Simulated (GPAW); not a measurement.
## CoBiS3 (model structure): what the settings do to the optical spectrum

Settings are changed, step by step, from a base run on CoBiS3 (model structure). The cell was made here by substitution or stacking, whether or not such a phase is known. It was built so: All O replaced by S in the P4mm structure of CoBiO3. The cell given below was relaxed beforehand with the unnamed code.

Main program and level: GPAW 26.7.0; DFT, RPBE, plane-wave PAW (GPAW data sets), scalar-relativistic, RPA, optical limit.

### Step 1. The structure

Symmetry: P4mm, No. 99, tetragonal system. Conventional cell: a = 4.356 Å, b = 4.356 Å, c = 5.662 Å, α = 90.00°, β = 90.00°, γ = 90.00°. Nearest to Bi lie 8 S at 2.78 to 3.27 Å. Nearest to Co lie 5 S at 2.18 to 2.27 Å. S has 2 Co at 2.27 Å and 2 Bi at 2.78 Å nearest. Nearest to S lie 1 Co at 2.18 Å and 4 Bi at 3.27 Å. All O replaced by S in the P4mm structure of CoBiO3. Farther neighbours and most contacts between anions are not listed.

### Step 2. Ground state

First the ground state: is it a metal or has it a gap?

This step: DFT, RPBE, plane-wave PAW (GPAW data sets), scalar-relativistic, ground state (GPAW 26.7.0).

Contents of gs.py:

```python
from ase import Atoms
from ase.dft.bandgap import bandgap
from gpaw import GPAW, PW, FermiDirac

atoms = Atoms(['Bi', 'Co', 'S', 'S', 'S'],
              cell=[[4.35561281, 0.00000000, 0.00000000],
                    [0.00000000, 4.35561281, 0.00000000],
                    [0.00000000, 0.00000000, 5.66214055]],
              scaled_positions=[[1.00000000, 0.00000000, 0.01325513],
                                [0.50000000, 0.50000000, 0.59203062],
                                [0.00000000, 0.50000000, 0.70802175],
                                [0.50000000, 0.50000000, 0.20717470],
                                [0.50000000, 0.00000000, 0.70802175]],
              pbc=[True, True, True])
atoms.set_initial_magnetic_moments([0.0, 2.0, 0.0, 0.0, 0.0])
atoms.calc = GPAW(mode=PW(400), xc='RPBE', kpts={'size': (5, 5, 4), 'gamma': True},
                  occupations=FermiDirac(0.05), maxiter=150, txt='gs.txt')
print('energy (eV)', atoms.get_potential_energy())
print('Fermi level (eV)', atoms.calc.get_fermi_level())
print('valence electrons', atoms.calc.get_number_of_electrons())
print('gap (eV)', bandgap(atoms.calc, output=None)[0])
print('direct gap (eV)', bandgap(atoms.calc, direct=True, output=None)[0])
print('moments', atoms.get_magnetic_moments().round(3).tolist())
atoms.calc.write('gs.gpw')
```

On the command line:

```console
> OMP_NUM_THREADS=1 python gs.py
```

Numbers of over 12 decimals in the logs are rounded to 6 here.

What it wrote:

```text
__  _  _
 | _ |_)|_||  |
 |__||  | ||/\| - 26.7.0

Versions:
  Python: 3.12.14
  ASE:    3.29.0
  Numpy:  2.5.5
  Scipy:  1.18.1
  Libxc:  7.0.0

Input parameters:
  mode=PW(ecut=400.0),
  kpts=MonkhorstPack(size=(5, 5, 4), gamma=True),
  maxiter=150,
  occupations=Occupations(name='fermi-dirac', width=0.05, fixmagmom=False),
  xc=XC(name='RPBE')

Diagonalizing LCAO Hamiltonian
Converting LCAO to pw mode
[...]
|         14 |         3.390 |     1.000 |         3.454 |     1.000 |
[...]
|         28 |        13.293 |     0.000 |        13.294 |     0.000 |
|         29 |        13.307 |     0.000 |        13.326 |     0.000 |

No gap
No difference between direct/indirect transitions

--- standard output ---
energy (eV) -23.600018
Fermi level (eV) 5.988918
valence electrons 42.0
gap (eV) 0.0
direct gap (eV) 0.0
moments [0.0, 0.121, 0.006, 0.011, 0.006]
[key lines of the parts left out:]
Converged in 25 steps
Free energy:     -23.617844
dipole moment: (-30.907419, -30.907419, -20.738003)  # |e|*Ang
```

The job ended after 90 s (1 thread of Arm Neoverse V2, shared host; peak memory 0.2 GiB).

Read-outs, printed or worked out from the files:

```
energy       : -23.60 eV
Fermi energy : 5.989 eV
electrons    : 42
site moments : 0, 0.121, 0.006, 0.011, 0.006 μB
```

There are states at the Fermi level within the smearing, so the occupations stay smeared and the carriers get a Drude term.

### Step 3. Bands for the response

The response needs many more empty bands than the density does.

This step: DFT, RPBE, plane-wave PAW (GPAW data sets), scalar-relativistic, bands at fixed density (GPAW 26.7.0).

Contents of nscf.py:

```python
from ase.dft.bandgap import bandgap
from gpaw import GPAW, FermiDirac

calc = GPAW('gs.gpw').fixed_density(kpts={'size': (8, 8, 6), 'gamma': True}, nbands=46, convergence={'bands': 40},
                                    occupations=FermiDirac(0.05), txt='nscf.txt')
print('gap (eV)', bandgap(calc, output=None)[0])
print('direct gap (eV)', bandgap(calc, direct=True, output=None)[0])
calc.write('full.gpw', mode='all')
```

On the command line:

```console
> OMP_NUM_THREADS=1 python nscf.py
```

What it wrote:

```text
Diagonalizing LCAO Hamiltonian
Converting LCAO to pw mode
convergence criteria:
- Maximum integral of absolute [eigenst]ate change: 4e-08 eV^2 / valence electron
maximum number of iterations: 150

SCF iterations
|iter     |      energy | eigst |  dens |  magmom |
|iter:   1||             | +2.72 |       |  +0.1705|
|iter:   2||             | +1.54 |       |  +0.1705|
|iter:   3||             | +0.73 |       |  +0.1705|
[...]
|iter:  14||             | -6.96 |       |  +0.1705|
|iter:  15||             | -7.38 |       |  +0.1705|
|iter:  16||             | -7.79c|       |  +0.1705|
SCF steps: 16
  __  _  _
 | _ |_)|_||  |
 |__||  | ||/\| - 26.7.0

Versions:
  Python: 3.12.14
  ASE:    3.29.0
  Numpy:  2.5.5
  Scipy:  1.18.1
  Libxc:  7.0.0

Input parameters:
  mode=PW(ecut=400.0),
  convergence={'bands': 40},
  gpts=array([21, 21, 27]),
  kpts=MonkhorstPack(size=(8, 8, 6), gamma=True),
  maxiter=150,
  nbands=46,
  occupations=Occupations(name='fermi-dirac', width=0.05, fixmagmom=False),
  parallel={},
  xc=XC(name='RPBE')

--- standard output ---
gap (eV) 0.0
direct gap (eV) 0.0
```

Elapsed: 4.2 min, on 1 thread; peak memory 0.38 GiB.

### Step 4. Dielectric function, RPA

Transitions between filled and empty bands, summed over the zone, give the optical response, so mesh, band count and broadening shape it.

The induced potential is part of this response.

This step: DFT, RPBE, plane-wave PAW (GPAW data sets), scalar-relativistic, RPA, optical limit (GPAW 26.7.0).

Contents of df.py:

```python
from gpaw.response.df import DielectricFunction

df = DielectricFunction('full.gpw', frequencies={'type': 'nonlinear', 'domega0': 0.03, 'omega2': 8},
                        ecut=50,
                        eta=0.15,
                        nbands=40,
                        rate=0.2,
                        txt='df.txt')
for direction in ['x', 'z']:
    df.get_dielectric_function(xc='RPA', direction=direction, filename=f'df_{direction}.csv')
```

On the command line:

```console
> OMP_NUM_THREADS=1 python df.py
```

What it wrote:

```text
Using integrator: PointIntegrator
NonLinearFrequencyDescriptor(from 0.000 to 38.041 eV, 428 points)
Nonperiodic BCs:  [False False False]
Using integrator: PointIntegrator
NonLinearFrequencyDescriptor(from 0.000 to 38.041 eV, 428 points)
Nonperiodic BCs:  [False False False]
Using integrator: PointIntegrator

Calculating chi0 body with:
    Ground state adapter containing:
    Number of spins: 2
    Number of kpoints: 384
    Number of irreducible kpoints: 60
    Number of completely occupied states: 19
    Number of partially occupied states: 24

[...]
Integral kind: spectral function wings

Calculating drude chi0 with:
    Number of frequency points:428
    Plasma frequency decay rate: 0.2 eV

    Ground state adapter containing:
    Number of spins: 2
    Number of kpoints: 384
    Number of irreducible kpoints: 60
    Number of completely occupied states: 19
    Number of partially occupied states: 24

Symmetries of q_c:
    Direct symmetries (Uq -> q): 8
    Indirect symmetries (TUq -> q): 8
In total 16 allowed symmetries.

60 groups of equivalent kpoints. 84.375% reduction.

Integral kind: intraband
Plasma frequency:
[[2.9 +0.j 0.  +0.j 0.  +0.j]
 [0.  +0.j 2.9 +0.j 0.  +0.j]
 [0.  +0.j 0.  +0.j 2.81-0.j]]
```

Run time: 39 s. Hardware: 1 thread; peak memory 0.46 GiB.

Sum at mesh points, not converged in k. Im ε against photon energy; read off at these points:

| photon energy (eV) | E ∥ x | E ∥ z |
| --- | --- | --- |
| 0.750 | 40.2 | 23.4 |
| 1.000 | 19.4 | 18.8 |
| 1.250 | 11.3 | 10.4 |
| 1.500 | 9.86 | 6.12 |
| 1.750 | 9.60 | 4.65 |
| 2.000 | 11.0 | 5.45 |
| 2.250 | 14.4 | 7.83 |
| 2.500 | 16.4 | 7.17 |
| 2.585 | 16.6 | 7.09 |
| 2.750 | 16.3 | 7.15 |
| 3.000 | 15.1 | 8.31 |
| 3.250 | 14.0 | 10.8 |
| 3.302 | 13.7 | 10.9 |
| 3.500 | 12.1 | 9.72 |
| 3.750 | 10.5 | 8.72 |
| 4.000 | 9.00 | 7.13 |
| 4.250 | 8.03 | 6.58 |
| 4.500 | 7.21 | 6.86 |
| 4.750 | 7.02 | 5.73 |
| 5.000 | 5.66 | 3.49 |
| 5.250 | 5.12 | 2.63 |
| 5.500 | 4.39 | 2.39 |
| 5.750 | 3.87 | 2.42 |
| 6.000 | 2.94 | 2.42 |
| 6.250 | 2.46 | 2.55 |
| 6.500 | 2.29 | 2.77 |
| 6.750 | 2.29 | 2.79 |
| 7.000 | 2.50 | 3.34 |
| 7.250 | 2.53 | 3.10 |
| 7.500 | 2.70 | 2.94 |
| 7.750 | 2.91 | 3.24 |
| 8.000 | 3.05 | 3.23 |
| 8.250 | 3.05 | 3.36 |
| 8.500 | 3.07 | 3.45 |
| 8.750 | 3.04 | 3.75 |
| 9.000 | 3.10 | 3.94 |
| 9.250 | 2.81 | 4.38 |
| 9.284 | 2.81 | 4.40 |
| 9.500 | 2.98 | 3.77 |
| 9.750 | 2.69 | 3.30 |
| 10.000 | 2.49 | 3.09 |
| 10.250 | 2.42 | 3.02 |
| 10.500 | 2.36 | 2.79 |
| 10.750 | 2.29 | 2.49 |
| 11.000 | 2.24 | 2.44 |
| 11.250 | 1.96 | 2.18 |
| 11.500 | 2.02 | 2.06 |
| 11.750 | 1.91 | 1.85 |
| 12.000 | 1.81 | 1.74 |

The Im ε (E ∥ x) has a distinct peak at 2.59 eV. 

### Step 5. Tetrahedron sum

Tetrahedron integration interpolates energies linearly between mesh points.

df.py, as its differences from that of step 4:

```diff
@@ -6,5 +6,6 @@
                         nbands=40,
+                        integrationmode='tetrahedron integration',
                         rate=0.2,
                         txt='df.txt')
-for direction in ['x', 'z']:
+for direction in ['x']:
     df.get_dielectric_function(xc='RPA', direction=direction, filename=f'df_{direction}.csv')
```

On the command line:

```console
> OMP_NUM_THREADS=1 python df.py
```

What it wrote:

```text
Using integrator: TetrahedronIntegrator
NonLinearFrequencyDescriptor(from 0.000 to 38.041 eV, 428 points)
Nonperiodic BCs:  [False False False]
Using integrator: TetrahedronIntegrator
NonLinearFrequencyDescriptor(from 0.000 to 38.041 eV, 428 points)
Nonperiodic BCs:  [False False False]
Using integrator: TetrahedronIntegrator

Calculating chi0 body with:
    Ground state adapter containing:
    Number of spins: 2
    Number of kpoints: 384
    Number of irreducible kpoints: 60
    Number of completely occupied states: 19
    Number of partially occupied states: 24

[...]
In total 16 allowed symmetries.

60 groups of equivalent kpoints. 84.375% reduction.

Calculating drude chi0 with:
    Number of frequency points:428
    Plasma frequency decay rate: 0.2 eV

    Ground state adapter containing:
    Number of spins: 2
    Number of kpoints: 384
    Number of irreducible kpoints: 60
    Number of completely occupied states: 19
    Number of partially occupied states: 24

Symmetries of q_c:
    Direct symmetries (Uq -> q): 8
    Indirect symmetries (TUq -> q): 8
In total 16 allowed symmetries.

60 groups of equivalent kpoints. 84.375% reduction.

Plasma frequency:
[[2.65+0.j 0.  +0.j 0.  +0.j]
 [0.  +0.j 2.65+0.j 0.  +0.j]
 [0.  -0.j 0.  +0.j 2.47+0.j]]
```

The job ended after 46 s (1 thread; peak memory 0.46 GiB).

The tetrahedron sum gives smoother curves; where it departs from the point sum, at least one of the two isn't converged on this mesh.

The runs together. The Im ε by photon energy; read off at these points:

| photon energy (eV) | base run | tetrahedron sum |
| --- | --- | --- |
| 0.750 | 40.2 | 54.4 |
| 1.000 | 19.4 | 28.2 |
| 1.250 | 11.3 | 14.8 |
| 1.500 | 9.86 | 10.6 |
| 1.750 | 9.60 | 10.3 |
| 2.000 | 11.0 | 11.6 |
| 2.250 | 14.4 | 14.7 |
| 2.500 | 16.4 | 16.0 |
| 2.585 | 16.6 | 16.7 |
| 2.702 | 16.5 | 17.1 |
| 2.750 | 16.3 | 17.0 |
| 3.000 | 15.1 | 15.7 |
| 3.250 | 14.0 | 14.0 |
| 3.500 | 12.1 | 11.7 |
| 3.750 | 10.5 | 10.5 |
| 4.000 | 9.00 | 9.16 |
| 4.250 | 8.03 | 8.48 |
| 4.500 | 7.21 | 7.45 |
| 4.750 | 7.02 | 7.01 |
| 5.000 | 5.66 | 5.82 |
| 5.250 | 5.12 | 4.98 |
| 5.500 | 4.39 | 4.45 |
| 5.750 | 3.87 | 3.91 |
| 6.000 | 2.94 | 3.08 |
| 6.250 | 2.46 | 2.55 |
| 6.500 | 2.29 | 2.39 |
| 6.750 | 2.29 | 2.50 |
| 7.000 | 2.50 | 2.67 |
| 7.250 | 2.53 | 2.79 |
| 7.500 | 2.70 | 2.75 |
| 7.750 | 2.91 | 2.80 |
| 8.000 | 3.05 | 2.83 |
| 8.250 | 3.05 | 2.89 |
| 8.500 | 3.07 | 3.03 |
| 8.750 | 3.04 | 3.14 |
| 9.000 | 3.10 | 3.10 |
| 9.250 | 2.81 | 2.91 |
| 9.500 | 2.98 | 2.93 |
| 9.750 | 2.69 | 2.72 |
| 10.000 | 2.49 | 2.56 |
| 10.250 | 2.42 | 2.42 |
| 10.500 | 2.36 | 2.34 |
| 10.750 | 2.29 | 2.36 |
| 11.000 | 2.24 | 2.28 |
| 11.250 | 1.96 | 2.11 |
| 11.500 | 2.02 | 2.04 |
| 11.750 | 1.91 | 1.92 |
| 12.000 | 1.81 | 1.82 |

### Step 6. Broadening, 0.02 eV

The broadening is typed; it stands in for lifetimes and for the finite mesh, and it sets peak heights.

df.py, as its differences from that of step 5:

```diff
@@ -4,5 +4,4 @@
                         ecut=50,
-                        eta=0.15,
+                        eta=0.02,
                         nbands=40,
-                        integrationmode='tetrahedron integration',
                         rate=0.2,
```

On the command line:

```console
> OMP_NUM_THREADS=1 python df.py
```

What it wrote:

```text
Using integrator: PointIntegrator
NonLinearFrequencyDescriptor(from 0.000 to 38.041 eV, 428 points)
Nonperiodic BCs:  [False False False]
Using integrator: PointIntegrator
NonLinearFrequencyDescriptor(from 0.000 to 38.041 eV, 428 points)
Nonperiodic BCs:  [False False False]
Using integrator: PointIntegrator

Calculating chi0 body with:
    Ground state adapter containing:
    Number of spins: 2
    Number of kpoints: 384
    Number of irreducible kpoints: 60
    Number of completely occupied states: 19
    Number of partially occupied states: 24

[...]
Integral kind: spectral function wings

Calculating drude chi0 with:
    Number of frequency points:428
    Plasma frequency decay rate: 0.2 eV

    Ground state adapter containing:
    Number of spins: 2
    Number of kpoints: 384
    Number of irreducible kpoints: 60
    Number of completely occupied states: 19
    Number of partially occupied states: 24

Symmetries of q_c:
    Direct symmetries (Uq -> q): 8
    Indirect symmetries (TUq -> q): 8
In total 16 allowed symmetries.

60 groups of equivalent kpoints. 84.375% reduction.

Integral kind: intraband
Plasma frequency:
[[2.9 +0.j 0.  +0.j 0.  +0.j]
 [0.  +0.j 2.9 +0.j 0.  +0.j]
 [0.  +0.j 0.  +0.j 2.81-0.j]]
```

Wall time 38 s (1 thread); peak memory 0.46 GiB.

The runs together. Table of Im ε by photon energy; read off at these points:

| photon energy (eV) | base run | broadening, 0.02 eV |
| --- | --- | --- |
| 0.65 | 50.4 | 74.6 |
| 1.00 | 19.4 | 16.2 |
| 1.50 | 9.86 | 8.84 |
| 2.00 | 11.0 | 9.45 |
| 2.50 | 16.4 | 19.3 |
| 2.59 | 16.6 | 18.9 |
| 3.00 | 15.1 | 16.5 |
| 3.50 | 12.1 | 11.9 |
| 4.00 | 9.00 | 7.89 |
| 4.50 | 7.21 | 7.58 |
| 5.00 | 5.66 | 5.41 |
| 5.50 | 4.39 | 4.07 |
| 6.00 | 2.94 | 2.56 |
| 6.50 | 2.29 | 1.85 |
| 7.00 | 2.50 | 2.61 |
| 7.50 | 2.70 | 2.37 |
| 8.00 | 3.05 | 3.12 |
| 8.50 | 3.07 | 3.28 |
| 9.00 | 3.10 | 3.48 |
| 9.50 | 2.98 | 3.51 |
| 10.00 | 2.49 | 2.47 |
| 10.50 | 2.36 | 2.41 |
| 11.00 | 2.24 | 2.41 |
| 11.50 | 2.02 | 2.20 |
| 12.00 | 1.81 | 1.78 |

The Im ε (base run) has a distinct peak at 2.59 eV. 

### Step 7. Coarser mesh, 4×4×4

A change of the response mesh tests the sum over the zone.

This step: DFT, RPBE, plane-wave PAW (GPAW data sets), scalar-relativistic, bands at fixed density (GPAW 26.7.0).

nscf.py, as its differences from that of step 3:

```diff
@@ -3,3 +3,3 @@
 
-calc = GPAW('gs.gpw').fixed_density(kpts={'size': (8, 8, 6), 'gamma': True}, nbands=46, convergence={'bands': 40},
+calc = GPAW('gs.gpw').fixed_density(kpts={'size': (4, 4, 4), 'gamma': True}, nbands=46, convergence={'bands': 40},
                                     occupations=FermiDirac(0.05), txt='nscf.txt')
```

On the command line:

```console
> OMP_NUM_THREADS=1 python nscf.py
```

What it wrote:

```text
Diagonalizing LCAO Hamiltonian
Converting LCAO to pw mode
convergence criteria:
- Maximum integral of absolute [eigenst]ate change: 4e-08 eV^2 / valence electron
maximum number of iterations: 150

SCF iterations
|iter     |      energy | eigst |  dens |  magmom |
|iter:   1||             | +2.72 |       |  +0.1705|
|iter:   2||             | +1.53 |       |  +0.1705|
|iter:   3||             | +0.74 |       |  +0.1705|
[...]
|iter:  13||             | -6.38 |       |  +0.1705|
|iter:  14||             | -7.02 |       |  +0.1705|
|iter:  15||             | -7.41c|       |  +0.1705|
SCF steps: 15
  __  _  _
 | _ |_)|_||  |
 |__||  | ||/\| - 26.7.0

Versions:
  Python: 3.12.14
  ASE:    3.29.0
  Numpy:  2.5.5
  Scipy:  1.18.1
  Libxc:  7.0.0

Input parameters:
  mode=PW(ecut=400.0),
  convergence={'bands': 40},
  gpts=array([21, 21, 27]),
  kpts=MonkhorstPack(size=(4, 4, 4), gamma=True),
  maxiter=150,
  nbands=46,
  occupations=Occupations(name='fermi-dirac', width=0.05, fixmagmom=False),
  parallel={},
  xc=XC(name='RPBE')

--- standard output ---
gap (eV) 0.0
direct gap (eV) 0.0
```

Run time: 74 s. Hardware: 1 thread; peak memory 0.23 GiB.

### Step 8. Dielectric function on the coarser mesh, 4×4×4

This step: DFT, RPBE, plane-wave PAW (GPAW data sets), scalar-relativistic, RPA, optical limit (GPAW 26.7.0).

df.py, as its differences from that of step 6:

```diff
@@ -4,3 +4,3 @@
                         ecut=50,
-                        eta=0.02,
+                        eta=0.15,
                         nbands=40,
```

On the command line:

```console
> OMP_NUM_THREADS=1 python df.py
```

What it wrote:

```text
Using integrator: PointIntegrator
NonLinearFrequencyDescriptor(from 0.000 to 38.041 eV, 428 points)
Nonperiodic BCs:  [False False False]
Using integrator: PointIntegrator
NonLinearFrequencyDescriptor(from 0.000 to 38.041 eV, 428 points)
Nonperiodic BCs:  [False False False]
Using integrator: PointIntegrator

Calculating chi0 body with:
    Ground state adapter containing:
    Number of spins: 2
    Number of kpoints: 64
    Number of irreducible kpoints: 18
    Number of completely occupied states: 18
    Number of partially occupied states: 24

[...]
Integral kind: spectral function wings

Calculating drude chi0 with:
    Number of frequency points:428
    Plasma frequency decay rate: 0.2 eV

    Ground state adapter containing:
    Number of spins: 2
    Number of kpoints: 64
    Number of irreducible kpoints: 18
    Number of completely occupied states: 18
    Number of partially occupied states: 24

Symmetries of q_c:
    Direct symmetries (Uq -> q): 8
    Indirect symmetries (TUq -> q): 8
In total 16 allowed symmetries.

18 groups of equivalent kpoints. 71.875% reduction.

Integral kind: intraband
Plasma frequency:
[[1.83-0.j 0.  +0.j 0.  -0.j]
 [0.  +0.j 1.83-0.j 0.  +0.j]
 [0.  -0.j 0.  +0.j 2.25-0.j]]
```

Wall time 14 s (1 thread); peak memory 0.44 GiB.

The sum runs over mesh points 0.36 Å⁻¹ apart with no interpolation, so peaks are partly noise of the mesh, and the Drude plasma energy, a sum over the Fermi surface, isn't converged.

The runs together. Im ε against photon energy; read off at these points:

| photon energy (eV) | base run | dielectric function on the coarser mesh, 4×4×4 |
| --- | --- | --- |
| 1.00 | 19.4 | 24.5 |
| 1.50 | 9.86 | 10.7 |
| 2.00 | 11.0 | 13.7 |
| 2.50 | 16.4 | 18.5 |
| 2.59 | 16.6 | 18.9 |
| 3.00 | 15.1 | 16.3 |
| 3.50 | 12.1 | 11.2 |
| 4.00 | 9.00 | 9.45 |
| 4.50 | 7.21 | 7.58 |
| 5.00 | 5.66 | 5.60 |
| 5.50 | 4.39 | 4.60 |
| 6.00 | 2.94 | 2.99 |
| 6.50 | 2.29 | 1.96 |
| 7.00 | 2.50 | 2.16 |
| 7.50 | 2.70 | 2.68 |
| 8.00 | 3.05 | 2.56 |
| 8.50 | 3.07 | 3.41 |
| 9.00 | 3.10 | 3.30 |
| 9.50 | 2.98 | 2.80 |
| 10.00 | 2.49 | 2.18 |
| 10.50 | 2.36 | 2.57 |
| 11.00 | 2.24 | 1.96 |
| 11.50 | 2.02 | 2.08 |
| 12.00 | 1.81 | 1.83 |

### Step 9. Results

What this shows: The carriers' damping of 0.2 eV is typed, not computed; it shapes the response at the lowest energies. Spin-orbit coupling is left out although heavy atoms are present. The magnetic state comes from one start and need not be the lowest. The curves end at 12 eV, about where the summed bands run out. In this version of GPAW the matrix elements of the optical limit are incomplete, which can lower ε − 1 by up to a tenth where first-row anions or d states rule, and shift it by more in d metals. GPAW's carrier term has the form −ωp²/(ω + i·rate)², which damps like twice the rate and fails at low energy, so the curves leave the lowest energies out. In the base run the sum runs over mesh points 0.18 Å⁻¹ apart with no interpolation, so peaks are partly noise of the mesh, and the Drude plasma energy, a sum over the Fermi surface, isn't converged. Besides steps told in other documents, this task had 1 step that the program refused or didn't finish; those not told in a step above aren't shown.

[Machine, clock and banner lines and Python warnings are left out of the logs.]

[Logs are printed without paths, hosts, clocks, repeated set-up lines and the standing remarks that a program may print on its own settings, such as how far it seeks lower states.]

[Hosts, paths, dates, database ids (printed as entryN), source tags and the programs' standing remarks are cut or masked in the printed files.]
